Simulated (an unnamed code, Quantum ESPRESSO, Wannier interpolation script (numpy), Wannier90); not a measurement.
# Spin Hall response of TiPd, part 2 of 2

Wanted: a Wannier model of TiPd with spin–orbit coupling and its spin Hall conductivity.

unnamed code; PBE, plane waves, spinors with spin–orbit coupling; Wannier interpolation.

So far. Step 4 (Interpolation on dense meshes): The model follows the run's bands within 1.5 eV of the Fermi energy to 15 meV r.m.s. and 59 meV at worst, inside the 50 and 400 meV that were set as limits. Step 4 (Interpolation on dense meshes): On the meshes from coarse to fine the spin Hall component z:xy at 300 K reads -63, -77 and -77 (hbar/e) S/cm. The last step changes it by under 1 %.

### 5. A changed input

Level of this step: Wannier interpolation of PBE plane-wave DFT on spinors with spin-orbit coupling, norm-conserving fully relativistic potentials; rigid bands, intrinsic parts (Wannier interpolation script (numpy)).

One choice of the model is changed to see whether the results hang on it: a narrow outer window.

berry.in reads:

```
seed = w
model = projections
fermi_energy = 16.96201
temperature = 300
threads = 2
electrons = 14
meshes = 24 24 24  52 52 52
reduce_mesh = true
frozen_window = 9.53 19.96
subspace_iterations = 15
spread_steps = 150
start = atomic
broadening = 0.2
outer_window = 9.53 36.38
bands_file = bands.tsv
path = 0 0 0  0 0.5 0  0.5 0.5 0  0 0 0  0.5 0.5 0.5  0 0.5 0
check_window = 1.5
```

The run is started by

```bash
python berry.py berry.in
```

Output:

```text
Wannier interpolation of Berry-phase quantities

 bands 88, functions 36, k-points 64 (4 4 4), neighbours 6
 states in the outer window: 36 to 40; frozen: 20 to 24
 subspace: Omega_I = 39.6142 A^2 after 15 iterations; least singular value of the projections 6.31e-14; spread descent 150 steps; share on the trial orbitals 0.9882
 total spread 82.1938 A^2
   n      centre (A)                     spread (A^2)
   1    1.5761    1.6174    1.6098     2.8749
   2    1.6426    1.6338    1.5492     2.8503
   3    1.5857    1.5925    1.5840     4.7766
   4    1.5942    1.5740    1.7094     4.7549
   5    1.7020    1.5902    1.5861     4.6230
   6    1.5096    1.5822    1.5999     4.6837
[...]
sums are averaged over 96 operations of the point group (48 with time reversal)
 Fermi level of the model for 14 electrons at 300 K: 17.0190 eV (+57 meV from the typed one)

 bands on the path within 1.5 eV of the Fermi level: miss against the run's own, r.m.s. 112.2 meV, largest 506 meV (1032 levels)
 model ready after 16 s

 anomalous Hall conductivity at the Fermi level (S/cm)
   mesh            T = 0: yz          zx          xy    |  T: yz          zx          xy       seconds   points summed
   24   24   24          0.0         0.0         0.0  |         0.0         0.0         0.0      20.2     13824
   52   52   52          0.0         0.0         0.0  |         0.0         0.0         0.0       8.0      5376
 mesh 24 24 24: spin Hall z:xy x:yz y:zx     148.5     148.5     148.5; orbital    2775.6    2775.6    2775.6; Nernst   0.000   0.000   0.000
 mesh 52 52 52: spin Hall z:xy x:yz y:zx     298.7     298.7     298.7; orbital    2782.2    2782.2    2782.2; Nernst   0.000   0.000   0.000
 largest part removed by the averaging on the shifted mesh 24 24 24 (noise of model and mesh): ahc 310, shc 552, ohc 683

 at the Fermi level, T = 300 K: states below 14.001, density of states 3.213 /eV a cell
[...]
plasma energies xx yy zz (eV):    5.234    5.234    5.234
[...]
spin Hall conductivity ((hbar/e) S/cm); rows current, columns field
   x         0.0        0.0        0.0
             0.0        0.0      298.7
             0.0     -298.7        0.0
   y         0.0        0.0     -298.7
             0.0        0.0        0.0
           298.7        0.0        0.0
   z         0.0      298.7        0.0
          -298.7        0.0        0.0
             0.0        0.0        0.0
 orbital (atom-centred) Hall conductivity ((hbar/e) S/cm); rows current, columns field
   x         0.0        0.0        0.0
             0.0        0.0     2782.2
             0.0    -2782.2        0.0
   y         0.0        0.0    -2782.2
             0.0        0.0        0.0
          2782.2        0.0        0.0
   z         0.0     2782.2        0.0
         -2782.2        0.0        0.0
             0.0        0.0        0.0
[...]
done after 44 s
```

Run time: 44 s. Hardware: 2 threads of Arm Neoverse V1, shared host; peak memory 0.33 GiB; 73 s of CPU time.

Numbers from this step:

```yaml
gauge_invariant_spread: 39.61 Å²
miss_along_the_path_near_the_fermi_energy_r_m_s: 0.1122 eV
miss_along_the_path_near_the_fermi_energy_largest: 0.5064 eV
total_spread: 82.19 Å²
```

The miss along the path goes from 15 to 112 meV r.m.s. That is beyond the limits, so its sums don't count.

### 6. A variant

The frozen window is ended under the Fermi energy on purpose, to show what it protects.

berry.in, as its differences from that of step 5:

```diff
@@ -8,3 +8,3 @@
 reduce_mesh = true
-frozen_window = 9.53 19.96
+outer_window = 9.53 55.25
 subspace_iterations = 15
@@ -13,3 +13,3 @@
 broadening = 0.2
-outer_window = 9.53 36.38
+frozen_window = 9.53 15.46
 bands_file = bands.tsv
```

The run is started by

```bash
python berry.py berry.in
```

Output:

```text
Wannier interpolation of Berry-phase quantities

 bands 88, functions 36, k-points 64 (4 4 4), neighbours 6
 states in the outer window: 60 to 70; frozen: 10 to 16
 subspace: Omega_I = 27.0423 A^2 after 15 iterations; least singular value of the projections 4.09e-02; spread descent 43 steps; share on the trial orbitals 0.9863
 total spread 43.4330 A^2
   n      centre (A)                     spread (A^2)
   1    1.5900    1.5900    1.5900     1.6092
   2    1.5899    1.5900    1.5900     1.6092
   3    1.5900    1.5900    1.5900     1.9869
   4    1.5900    1.5900    1.5900     1.9869
   5    1.5900    1.5900    1.5900     1.9869
   6    1.5902    1.5900    1.5900     1.9869
[...]
sums are averaged over 96 operations of the point group (48 with time reversal)
 Fermi level of the model for 14 electrons at 300 K: 17.2714 eV (+309 meV from the typed one)

 bands on the path within 1.5 eV of the Fermi level: miss against the run's own, r.m.s. 250.2 meV, largest 486 meV (1100 levels)
 model ready after 8 s

 anomalous Hall conductivity at the Fermi level (S/cm)
   mesh            T = 0: yz          zx          xy    |  T: yz          zx          xy       seconds   points summed
   24   24   24          0.0         0.0         0.0  |         0.0         0.0         0.0      19.3     13824
   52   52   52          0.0         0.0         0.0  |         0.0         0.0         0.0       7.7      5376
 mesh 24 24 24: spin Hall z:xy x:yz y:zx    -142.5    -142.5    -142.5; orbital    2900.9    2900.9    2900.9; Nernst   0.000   0.000   0.000
 mesh 52 52 52: spin Hall z:xy x:yz y:zx    -155.0    -155.0    -155.0; orbital    2873.9    2873.9    2873.9; Nernst   0.000   0.000   0.000
 largest part removed by the averaging on the shifted mesh 24 24 24 (noise of model and mesh): ahc 0, shc 94, ohc 156

 at the Fermi level, T = 300 K: states below 14.000, density of states 3.325 /eV a cell
[...]
plasma energies xx yy zz (eV):    5.983    5.983    5.983
[...]
spin Hall conductivity ((hbar/e) S/cm); rows current, columns field
   x         0.0        0.0        0.0
             0.0        0.0     -155.0
             0.0      155.0        0.0
   y         0.0        0.0      155.0
             0.0        0.0        0.0
          -155.0        0.0        0.0
   z         0.0     -155.0        0.0
           155.0        0.0        0.0
             0.0        0.0        0.0
 orbital (atom-centred) Hall conductivity ((hbar/e) S/cm); rows current, columns field
   x         0.0        0.0        0.0
             0.0        0.0     2873.9
             0.0    -2873.9        0.0
   y         0.0        0.0    -2873.9
             0.0        0.0        0.0
          2873.9        0.0        0.0
   z         0.0     2873.9        0.0
         -2873.9        0.0        0.0
             0.0        0.0        0.0
[...]
done after 35 s
```

Wall time 36 s (2 threads); peak memory 0.34 GiB; 63 s of CPU time.

Read from the output:

```yaml
gauge_invariant_spread: 27.04 Å²
miss_along_the_path_near_the_fermi_energy_r_m_s: 0.2502 eV
miss_along_the_path_near_the_fermi_energy_largest: 0.4859 eV
total_spread: 43.43 Å²
```

The miss along the path goes from 15 to 250 meV r.m.s. This model isn't held to the run's states at the Fermi energy, so its sums don't count.

### 7. Size in conductance quanta

The volume an atom is 16.08 Å³, and its cube root, d = 2.52 Å, serves as a length scale. One conductance quantum over that length gives (e²/h)/d = 3.874×10⁻⁵ S / 2.52×10⁻⁸ cm = 1537 S/cm. The computed -77 (ħ/e) × S/cm is -0.05 of that. For a sample with a resistivity of 50 μΩ cm (σ = 2×10⁴ S/cm, a value assumed for the example) the spin Hall angle, θ = (2e/ħ) σ_s/σ, would be 2 × -77/20000 = -0.77 %; authors who leave out the factor 2 quote half of that.

### 8. Outcome

```yaml
spin_hall_conductivity_z_xy_spin_current_field_at_300_k: -77 (hbar/e) S/cm
wannier_functions: 36, miss along the path 15 meV r.m.s. near the Fermi energy
```

**Reading.** The spin Hall conductivity z:xy is -77 (hbar/e) S/cm, a small value. Only the intrinsic part is computed; wherever there are carriers, scattering adds side-jump and skew parts of either sign.

[Logs and program files are shortened in this print: banners, set-up blocks, solver, clock and traceback lines can be left out without a mark of their own.]

[Logs are printed without paths, hosts, clocks, repeated set-up lines and the standing remarks that a program may print on its own settings, such as how far it seeks lower states.]

[Hosts, paths, dates, database ids (printed as entryN), source tags and the programs' standing remarks are cut or masked in the printed files.]

[Where a cell is said to come from a database of computed structures, the database is the Materials Project.]

[Lattice constants of own cells that a recipe calls measured were typed without a cited source.]

[This study's Quantum ESPRESSO runs used version 7.5.]
